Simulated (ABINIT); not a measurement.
## KBr: shift of the fundamental gap against temperature, fitted and tested on a withheld row

System: KBr, 1 K and 1 Br in the cell, space group Fm-3m. Cell as run: a = 4.505, b = 4.505, c = 4.505 Å, angles 60.0, 60.0, 60.0°, 2 atoms. From the study “Zero-point renormalisation of the gap of KBr by perturbation theory”.

Method: DFT LDA, scalar-relativistic, plane waves, PseudoDojo norm-conserving pseudopotentials (ABINIT 10.8.3). Settings shared by all rows: cutoff 36 Ha, 32×32×32 k-mesh, fixed occupations, 4×4×4 q-mesh, fine mesh 32×32×32, 18 bands, sternheimer 1, zcut 0.01 eV, froehlich correction on. The Fröhlich pole makes the plain sum converge as a + b/N at large N. The last two meshes, N = 24 and 32, extrapolate to a = -159 meV, against -168 meV with the analytic term on the densest mesh; coarser meshes do not yet follow the law. Without the analytic Fröhlich term at the zone centre the densest mesh gives -126 meV against -168 meV with it. The difference is the size of the analytic term on this mesh. Spin–orbit coupling is left out, which can shift and split bands of the heavier elements.

Non-adiabatic Allen-Heine-Cardona theory, fixed cell.

The table, with one value held back:

| temperature (K) | shift of the fundamental gap (meV) |
| --- | --- |
| 0 | -168 |
| 100 | ? |
| 200 | -312 |
| 300 | -426 |
| 400 | -542 |
| 500 | -661 |
| 600 | -780 |
| 700 | -900 |
| 800 | -1020 |

**Question.** Fit the rows given and predict the shift of the fundamental gap at temperature = 100 K.

**Law.** In a one-oscillator model the gap shift follows the Bose–Einstein number n = 1/(exp(Θ/T) − 1). A scan over Θ on the fitted rows gives the least misfit at Θ = 190 K, and the rest is a straight line in n. In symbols, ΔE = c0 + c1 n, with shift of the fundamental gap in meV.

**Fit.** Least squares on 8 rows: the means are 1.8989 for n and -601.125 for the value; the sums about the means are Sxx = 11.6192 and Sxy = -2652.91. So c1 = Sxy/Sxx = -228.32 and c0 = -601.125 − c1 × 1.8989 = -167.56.

| temperature (K) | n | computed | fit | computed − fit |
| --- | --- | --- | --- | --- |
| 0 | 0 | -168 | -167.6 | -0.4 |
| 200 | 0.63063 | -312 | -311.5 | -0.5 |
| 300 | 1.1314 | -426 | -425.9 | -0.1 |
| 400 | 1.6447 | -542 | -543.1 | 1.1 |
| 500 | 2.1632 | -661 | -661.5 | 0.5 |
| 600 | 2.6842 | -780 | -780.4 | 0.4 |
| 700 | 3.2068 | -900 | -899.7 | -0.3 |
| 800 | 3.7303 | -1020 | -1019.3 | -0.7 |

An adiabatic single oscillator would have c0 = c1/2 = -114 meV; the fit has c0 = -168 meV. The two need not agree: several modes take part, and in a polar crystal a non-adiabatic part adds to the shift at all temperatures.

**Prediction.** At temperature = 100 K, n = 0.17587, so the law predicts -207.7 meV. The computed value is -210 meV, 2.3 below the prediction (1.1 % of it). The row lies between fitted rows, so this is an interpolation. The miss is 4 times the rms residual of the fit, 0.6.

Wall times in the study that this comes from, which may hold more runs than are used here (ABINIT, LDA, KBr, 2 atoms, cutoff 36 Ha, q-mesh 4×4×4), all on 4 MPI ranks of Arm Neoverse V2, shared host:

| run | k-mesh | dense mesh | wall time |
| --- | --- | --- | --- |
| phonons and first-order potentials by linear response | 4×4×4 | – | 7.5 min |
| electron-phonon self-energy | 32×32×32 | 32×32×32 | 2.9 min |

Each time is that of one step. Some steps read the files of earlier runs, which need not all be listed here.

[Hosts, paths, dates, database ids (printed as entryN), source tags and the programs' standing remarks are cut or masked in the printed files.]
